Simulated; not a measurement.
# What other settings do to the phonons of LiAu (Pm-3m)

Aim: a phonon run on LiAu (Pm-3m) at the usual settings, then tests of other inputs against it.

Program: an electronic-structure code. Level of theory: DFT PBEsol, scalar-relativistic, plane waves, PAW; PAW set soft_1. Results are calculated unless marked as measured.

**1. The structure**

Symmetry: Pm-3m, No. 221, cubic system. Conventional cell: a = 3.058 Å, b = 3.058 Å, c = 3.058 Å, α = 90.00°, β = 90.00°, γ = 90.00°. Nearest to Li lie 8 Au at 2.65 Å. Nearest to Au lie 8 Li at 2.65 Å. Farther neighbours are not listed.

**2. Zone-centre response**

The cell comes from relaxations at this level that are not shown. The zone centre comes first: it holds the modes that light can see, as far as symmetry allows. No field response is asked, since the mesh shows no gap.

File input.yaml:

```yaml
crystal:
  lattice:
    - [3.0579341587, 0.0, 0.0]
    - [0.0, 3.0579341587, 0.0]
    - [0.0, 0.0, 3.0579341587]
  atoms:
    - { symbol: Li, position: [0.0, 0.0, 0.0] }
    - { symbol: Au, position: [0.5, 0.5, 0.5] }
kpoints:
  mp_grid: { grid: [16, 16, 16] }
hamiltonian:
  xc: pbesol
  pseudopotentials: { kind: paw, paw: { folder: soft_1 }, xc_functional: pbe }
scf:
  occupations: { method: methfessel_paxton, width: 0.2 }
output:
  eigenvalues: true
phonons:
  method: dfpt
```

Command:

```
$ dft run input.yaml --threads 4 --pin off --max-ram 10240MiB --backend cpu --events-out ev --progress --plain --runs-dir out
```

Numbers of over 12 decimals in the logs are rounded to 6 here.

The log of the run:

```text
Engine: dft, x86_64-unknown-linux-gnu
Pseudopotentials: kind: paw
Pseudopotential: Li, paw, valence charge 3, recommended cutoff 420 eV (normal), soft_1/Li.paw
Pseudopotential: Au, paw, valence charge 19, recommended cutoff 420 eV (normal), soft_1/Au.paw
Functional definition: PBEsol
  exchange = pbesol_x
  correlation = pbesol_c
Crystal: 2 atoms, lattice volume = 28.595 Å³
Basis set: ecut = 420 eV, 587 PW (Γ), exchange–correlation on 48×48×48 points (8 copies of the dense FFT grid, shifted against one another)
Bands: 15, of which v1, the nominal top of the filled ones, is band 11 counted from 1 (10 counted from 0)
Symmetry: 48 space group operations
k-points: 405 of 4096 (irreducible under 8 space group operations, time reversal used)
Non-local potential: Li, projectors of the file, l = 0: 3, l = 1: 2, l = 2: 1
Non-local potential: Au, projectors of the file, l = 0: 3, l = 1: 2, l = 2: 2, l = 3: 1
PAW form: soft (Blöchl's): semilocal exchange-correlation on the pseudo side does not see the compensation charge
PAW frozen core: Au, regenerated for the run's functional, and the local potential with it (the file was generated under x = pbe(κ = 0.804, μ = 0.219515), c = pbe(β = 0.066725))
PAW one-centre angular grid: Li, 110 points (default); XC on 64 Gauss nodes
PAW one-centre angular grid: Au, 590 points (default); XC on 64 Gauss nodes
Initial density: superposition of atomic densities (chi_scale 0.1, normalization cell, long waves kept (reshape's long-wave potential 0.00 eV rms))
Initial wavefunctions: pseudopotential atomic-orbital guess
Functional: x = pbesol(κ = 0.804, μ = 0.123457), c = pbesol(β = 0.046)
SCF iter   1: F=—  HF=-13214.237967 eV  |F-HF|=—  |Δ(HF+E_count)|=         —  Δρ=1.16e-1  dr2=5.56e0  ethr=3.10e-3  ⟨swp⟩=4.6  Hψ=26724  notcnv=0
preconditioner: auto → none  [metal: Δε(μ)=0.043 eV  Ē_g=10.223 eV  σ=0.200 eV  W_gap=0.18  n_scr=6 (ndim 8)  ℏωp=24.1 eV  f_vac=0.000  D(μ)=0.56/eV (n_scr^D=0)  sad-step TF]
SCF iter   2: F=—  HF=-13213.526355 eV  |F-HF|=—  |Δ(HF+E_count)|=   7.12e-1  S|Δr|=    0.00e0  Δρ=7.61e-2  dr2=2.58e0  ethr=3.10e-3  ⟨swp⟩=2.0  Hψ=10812  notcnv=0  defer=22
SCF iter   3: F=—  HF=-13212.855275 eV  |F-HF|=—  |Δ(HF+E_count)|=   6.71e-1  S|Δr|=    0.00e0  Δρ=1.16e-2  dr2=7.00e-2  ethr=3.10e-3  ⟨swp⟩=2.6  Hψ=10463  notcnv=0  defer=22
SCF iter   4: F=—  HF=-13212.839726 eV  |F-HF|=—  |Δ(HF+E_count)|=   1.55e-2  S|Δr|=    0.00e0  Δρ=1.69e-3  dr2=8.47e-4  ethr=3.18e-4  ⟨swp⟩=1.5  Hψ=9889  notcnv=0  defer=20
SCF iter   5: F=—  HF=-13212.839571 eV  |F-HF|=—  |Δ(HF+E_count)|=   1.55e-4  S|Δr|=    0.00e0  Δρ=3.38e-4  dr2=4.97e-5  ethr=3.85e-6  ⟨swp⟩=2.3  Hψ=8437  notcnv=0  defer=20
SCF iter   6: F=—  HF=-13212.839556 eV  |F-HF|=—  |Δ(HF+E_count)|=   1.52e-5  S|Δr|=    0.00e0  Δρ=5.13e-5  dr2=1.04e-6  ethr=2.26e-7  ⟨swp⟩=2.2  Hψ=7965  notcnv=0  defer=20
SCF iter   7: F=—  HF=-13212.839551 eV  |F-HF|=—  |Δ(HF+E_count)|=   4.12e-6  S|Δr|=    0.00e0  Δρ=3.87e-6  dr2=3.76e-9  ethr=4.71e-9  ⟨swp⟩=2.0  Hψ=8323  notcnv=0  defer=20
SCF iter   8: F=-13212.839551 eV  HF=-13212.839551 eV  |F-HF|=0.00e0  |Δ(HF+E_count)|=   1.31e-9  S|Δr|=    0.00e0  Δρ=1.86e-7  dr2=7.75e-12  ethr=1.00e-12  ⟨swp⟩=5.0  Hψ=34038  notcnv=0
SCF 1 converged in 8 iterations: F = -13212.839551 eV  dr2 = 7.75e-12
  greatest PAW one-centre occupation: 1.000 electrons in one spin orbital (limit 2), on the Au atom at site 1 (counted from 0), in its partial waves of l = 0
DFPT response loops at Γ: preconditioner auto → Kerker (q_TF=auto, 2.612 Å⁻¹) (partly filled bands, converged f_vac=0.000); β = 1.00, the filter's whole step (`scf.mixing.beta` (0.50) is not read by the response loops under this deck's `scf.mixing.preconditioner`; to damp them name `kerker` or `kerker_dos`, under which they read `scf.mixing.beta`, and type it under 1.00, their step now; both keys bind the ground state too); Broyden in place of MSR1
SCF converged after 8 iterations
Stability not checked: this state was not tested for a lower state beside it, because cold or Methfessel-Paxton smearing, or corrected tetrahedra, fill the levels in a way that the test cannot read (fill_not_monotonic; see scf.lower_state_search)
Free energy (F): -13212.839551 eV
Harris-Foulkes:  -13212.839551 eV  (|F-HF|=0.00e0)
Internal energy: -13212.838665 eV  (E = F + TS)
E sigma→0 (E₀):  -13212.839330 eV
Entropy (-TS):   -0.000887 eV (-0.443 meV/atom)
Fermi energy:    13.218617 eV
--- Per-component energies (eV) ---
  E_band       = -400.621237
  E_kinetic    = 595.964187
  E_local      = -2343.947013  (includes V_loc(G=0)·N_el)
  E_nonlocal   = 80.805127
  E_hartree    = 977.535291
  E_xc         = -223.705162
  E_vxc        = -273.518932  (∫ρ·V_xc dr)
  E_paw        = -9612.829245  (= ΣΔE_a)
  E_vpaw       = -414.997194  (= ΣTr[D̂ρ^β])
  E_aug_tail   = 0.001857  (compensation charges beyond the density's cutoff)
  E_ewald      = -2686.973234
  E_core_change = 0.309527  (= ΣΔE_core)
  E_smearing   = -0.000887  (= −TS)
  E_closure    = 0.000000  (closes the sum)
  Σ components = -13212.839551   (vs F -13212.839551, Δ=0.00e0)
--- Band table (eV; the first three rows and the last of 405) ---
  k-point 0: bands = [... 7 lower, 7.6879, 10.1502, 10.1502, 10.1502, 20.3623, 20.3623, 20.3623, 26.9807]
  k-point 1: bands = [... 7 lower, 7.7291, 10.1073, 10.1073, 10.1537, 20.0072, 20.4793, 20.4793, 26.8804]
  k-point 2: bands = [... 7 lower, 7.8606, 9.9882, 9.9882, 10.1636, 19.1246, 20.8202, 20.8202, 26.6026]
  k-point 404: bands = [... 7 lower, 7.6872, 11.0217, 11.0217, 17.6871, 17.6871, 17.6871, 18.8505, 21.4444]
--- Phonons (Γ-DFPT): 2 representative perturbations + reference, on 405 of 4096 k-points (Σ response iterations 7) ---
  k mesh reduced under 8 symmetry operations, with k and −k counted as one. Each operation leaves every solved perturbation unchanged. A smaller set is not used because it would not reduce the number of displacements times k-points to solve
  ASR residual: 1.728e-4 → 0.000e0 eV/Å²; symmetrization residual: 2.660e-8 eV/Å²
  ASR residual per site (eV/Å²): 2.00e-5 1.73e-4
  Γ frequencies (cm⁻¹): 0.00 0.00 0.00 357.98 357.98 357.98
  non-analytic LO–TO correction: not included (Born effective charges unavailable; polar crystals: no LO–TO splitting at Γ)
```

The job ended after 9.3 s (4 threads of Intel Xeon Platinum 8488C (Sapphire Rapids), shared host; peak memory 0.77 GiB; 33 s of CPU time).

The column dr2 measures how far the density is from self-consistency, as an energy; F and HF (Harris–Foulkes) agree once it is small.

This step gave:

| Quantity | Value |
| --- | --- |
| volume per atom | 14.30 Å³ |
| gap on the k-mesh | 0 eV |
| sum-rule residual before enforcement | 1.73e-4 eV/Å² |
| point group | m-3m |
| highest optical mode at the zone centre (no LO-TO term) | 358.0 cm⁻¹ |
| lowest optical zone-centre mode | 358.0 cm⁻¹ |

Patterns of degenerate modes are one choice out of their space. The modes at Γ (shares of kinetic energy by element, %):

| mode | frequency (cm⁻¹) | symmetry | Li % | Au % |
| --- | --- | --- | --- | --- |
| 1 | 0.0 | acoustic | 3 | 97 |
| 2 | 0.0 | acoustic | 3 | 97 |
| 3 | 0.0 | acoustic | 3 | 97 |
| 4 | 358.0 | T1u | 97 | 3 |
| 5 | 358.0 | T1u | 97 | 3 |
| 6 | 358.0 | T1u | 97 | 3 |

Displacements in mode 6 (358.0 cm⁻¹), the largest set to 1:
```
Li1  0.00  0.00  1.00
Au2  0.00  0.00 -0.04
```

Before it was imposed, the acoustic sum rule was missed by 1.7e-4 eV/Å². Small misses are needed for a sound result but don't prove that mesh and cutoff are converged. The lowest optical mode is real, 358 cm⁻¹.

**3. The dispersion**

Stability and thermal properties need the whole zone. Linear response on a 4×4×4 q mesh gives force constants as far as a supercell of that size would.

Edit input.yaml of step 2 so:

```diff
@@ -19 +19,8 @@
   method: dfpt
+  qmesh: [4, 4, 4]
+  temperatures: { t_max: 1000, t_step: 50 }
+  qpath:
+    path:
+      - [[0.0, 0.0, 0.0], [0.0, 0.5, 0.0], [0.5, 0.5, 0.0], [0.0, 0.0, 0.0], [0.5, 0.5, 0.5], [0.0, 0.5, 0.0]]
+      - [[0.5, 0.5, 0.5], [0.5, 0.5, 0.0]]
+    npoints: 10
```

The log of the run:

```text
[...]
Crystal: 2 atoms, lattice volume = 28.595 Å³
Basis set: ecut = 420 eV, 587 PW (Γ), exchange–correlation on 48×48×48 points (8 copies of the dense FFT grid, shifted against one another)
Bands: 15, of which v1, the nominal top of the filled ones, is band 11 counted from 1 (10 counted from 0)
Symmetry: 48 space group operations
k-points: 165 of 4096
[...]
SCF iter   1: F=—  HF=-13214.237964 eV  |F-HF|=—  |Δ(HF+E_count)|=         —  Δρ=1.16e-1  dr2=5.56e0  ethr=3.10e-3  ⟨swp⟩=4.6  Hψ=10909  notcnv=0
[...]
SCF iter   8: F=-13212.839551 eV  HF=-13212.839551 eV  |F-HF|=1.09e-11  |Δ(HF+E_count)|=   1.33e-9  S|Δr|=    0.00e0  Δρ=1.92e-7  dr2=8.66e-12  ethr=1.00e-12  ⟨swp⟩=5.0  Hψ=13809  notcnv=0
SCF 1 converged in 8 iterations: F = -13212.839551 eV  dr2 = 8.66e-12
[...]
iter 1 solved again at ethr=6.16e-9 eV; its pass at ethr=3.10e-3 eV (dr2=1.36e-6 eV) is discarded
SCF iter   1: F=—  HF=-13212.839552 eV  |F-HF|=—  |Δ(HF+E_count)|=         —  Δρ=2.19e-7  dr2=4.65e-12  ethr=6.16e-9  ⟨swp⟩=3.6  Hψ=18442  notcnv=0
eigensolver tolerance schedule: the retry pair's looser diagonalisation over-reported the residual by 291523.08 of it (diagonalisation noise at 1.38 of the residual, at the tolerance the schedule requests for it); recorded, not acted on — ethr = c·dr2/N_el stays at c = 1.0e-1
[...]
SCF iter   2: F=—  HF=-13212.839551 eV  |F-HF|=—  |Δ(HF+E_count)|=   7.82e-8  S|Δr|=    0.00e0  Δρ=1.98e-7  dr2=1.21e-11  ethr=1.00e-12  ⟨swp⟩=5.8  Hψ=9893  notcnv=0
SCF iter   3: F=-13212.839551 eV  HF=-13212.839551 eV  |F-HF|=1.82e-12  |Δ(HF+E_count)|=  6.37e-11  S|Δr|=    0.00e0  Δρ=5.39e-8  dr2=3.64e-13  ethr=1.00e-12  ⟨swp⟩=1.0  Hψ=5615  notcnv=0
SCF 2 converged in 3 iterations: F = -13212.839551 eV  dr2 = 3.64e-13
phonons: the bands overlap, so this run is a metal and interpolates without the dipole-dipole term. If the crystal is really an insulator or semiconductor, its LO-TO splitting is missing
NSCF: frozen V_eff on 165 k-points
[...]
DFPT response loops at q = (0, 0, 0) (fractional): preconditioner auto → Kerker (q_TF=auto, 2.612 Å⁻¹) (partly filled bands, converged f_vac=0.000); β = 1.00, the filter's whole step (`scf.mixing.beta` (0.50) is not read by the response loops under this deck's `scf.mixing.preconditioner`; to damp them name `kerker` or `kerker_dos`, under which they read `scf.mixing.beta`, and type it under 1.00, their step now; both keys bind the ground state too); Broyden in place of MSR1
[...]
SCF converged after 8 iterations
[...]
Free energy (F): -13212.839551 eV
[...]
Internal energy: -13212.838665 eV  (E = F + TS)
E sigma→0 (E₀):  -13212.839330 eV
Entropy (-TS):   -0.000887 eV (-0.443 meV/atom)
Fermi energy:    13.218617 eV
[...]
--- Band table (eV; the first three rows and the last of 165) ---
  k-point 0: bands = [... 7 lower, 7.6879, 10.1502, 10.1502, 10.1502, 20.3623, 20.3623, 20.3623, 26.9807]
  k-point 1: bands = [... 7 lower, 7.7291, 10.1073, 10.1073, 10.1537, 20.0072, 20.4793, 20.4793, 26.8804]
  k-point 2: bands = [... 7 lower, 7.8606, 9.9882, 9.9882, 10.1636, 19.1246, 20.8202, 20.8202, 26.6026]
  k-point 164: bands = [... 7 lower, 7.6872, 11.0217, 11.0217, 17.6871, 17.6871, 17.6871, 18.8505, 21.4444]
--- Phonons (Γ-DFPT): 2 representative perturbations + reference (Σ response iterations 7) ---
  ASR residual: 1.825e-4 → 0.000e0 eV/Å²; symmetrization residual: 8.843e-8 eV/Å²
  ASR residual per site (eV/Å²): 2.10e-5 1.82e-4
  Γ frequencies (cm⁻¹): 0.00 0.00 0.00 357.98 357.98 357.98
--- Phonons (arbitrary-q DFPT): 10 irreducible q on the 4×4×4 mesh ---
  q = [0.0000, 0.0000, 0.0000] (star 1, of the zone-centre solve; hermiticity 5.60e-8, symmetrization 6.32e-12): -0.00 0.00 0.00 357.98 357.98 357.98
  q = [0.0000, 0.0000, 0.2500] (star 6, 4 solved perturbations in 4032 linear systems a pass and spin channel, the states on 1296 of 4096 k-point pairs; hermiticity 7.53e-8, symmetrization 2.96e-13): 50.77 50.77 60.02 357.96 357.96 388.61
[...]
q = [0.0000, 0.2500, -0.5000] (star 12, 6 solved perturbations on 1296 of 4096 k-point pairs; hermiticity 6.59e-8, symmetrization 9.03e-14): 55.43 69.09 78.54 350.63 372.23 400.50
[...]
sum rule: each row above includes the acoustic sum rule's correction from the zone centre's row sums; it moved no ω² by more than (0.91 cm⁻¹)²
  mesh force constants: q→R imaginary residual 3.20e-18; ASR residual 1.825e-4 → 0.000e0 eV/Å²; symmetrization residual 3.553e-15 eV/Å²
  interpolated dispersion: 62 rows × 6 modes
  density of states and harmonic sums: on the 20×20×20 q-mesh, interpolated from the force constants of a 4×4×4 supercell (no non-analytic term)
  largest difference from the sums on the solved wave vectors: F 1.32e-2 eV, S 1.70e-5 and C_V 3.75e-6 eV/K
  zero-point energy: 0.081950 eV/cell   skipped modes (ω ≤ 0): 5, of them read as no rigid motion or as one in doubt: 2 (3.000e-3 modes/cell left out, lowest -7.28 cm⁻¹)   left out of the sums: 5.62e-4 of the cell's modes: C_V's classical limit lies that fraction below 3 k_B per atom; for a crystal, a wire or a layer, F and S can be off by more, and a phonons.interpolated_qmesh denser along its periods is the remedy for the sampling
```

Run time: 5.1 min. Hardware: 4 threads; peak memory 2.2 GiB.

This step gave:

| Property | Result |
| --- | --- |
| sum-rule residual before enforcement | 1.82e-4 eV/Å² |
| lowest frequency on the path | -7.279 cm⁻¹ |
| highest frequency on the path or at a solved wavevector | 429.7 cm⁻¹ |
| lowest mode on the q mesh (acoustic modes at Γ apart) | 25.21 cm⁻¹ |

Frequencies (cm⁻¹) solved at each irreducible wavevector; negative means imaginary. Frequencies by wavevector, by row:

| q in reciprocal lattice units | star | mode 1 | mode 2 | mode 3 | mode 4 | mode 5 | mode 6 |
| --- | --- | --- | --- | --- | --- | --- | --- |
| 0 0 0 | 1 | 0 | 0 | 0 | 358 | 358 | 358 |
| 0 0 0.25 | 6 | 50.8 | 50.8 | 60 | 358 | 358 | 388.6 |
| 0 0 -0.5 | 3 | 74.5 | 74.5 | 88.5 | 359.2 | 359.2 | 429.7 |
| 0 0.25 0.25 | 12 | 25.2 | 64.2 | 75.1 | 353.2 | 369.2 | 390.8 |
| 0 0.25 -0.5 | 12 | 55.4 | 69.1 | 78.5 | 350.6 | 372.2 | 400.5 |
| 0 -0.5 -0.5 | 3 | 47.4 | 47.4 | 84.3 | 332.6 | 382 | 382 |
| 0.25 0.25 0.25 | 8 | 56.2 | 56.2 | 74.3 | 375.9 | 377.7 | 377.7 |
| 0.25 0.25 -0.5 | 12 | 64.1 | 70.1 | 70.8 | 367.8 | 386.3 | 395.2 |
| 0.25 -0.5 -0.5 | 6 | 70.6 | 70.6 | 74.7 | 381.4 | 399 | 399 |
| -0.5 -0.5 -0.5 | 1 | 78.5 | 78.5 | 78.5 | 413.3 | 413.3 | 413.3 |

Symmetry leaves 10 wavevectors to solve. The lowest mode among them, the acoustic zeros apart, lies at q = (0, 0.25, 0.25) and is real, 25.2 cm⁻¹. Between them the interpolated path dips to 7i cm⁻¹.

(Part 1 of 3 ends here.)

[Logs are printed without paths, hosts, clocks, repeated set-up lines and the standing remarks that a program may print on its own settings, such as how far it seeks lower states.]

[Hosts, paths, dates, database ids (printed as entryN), source tags and the programs' standing remarks are cut or masked in the printed files.]
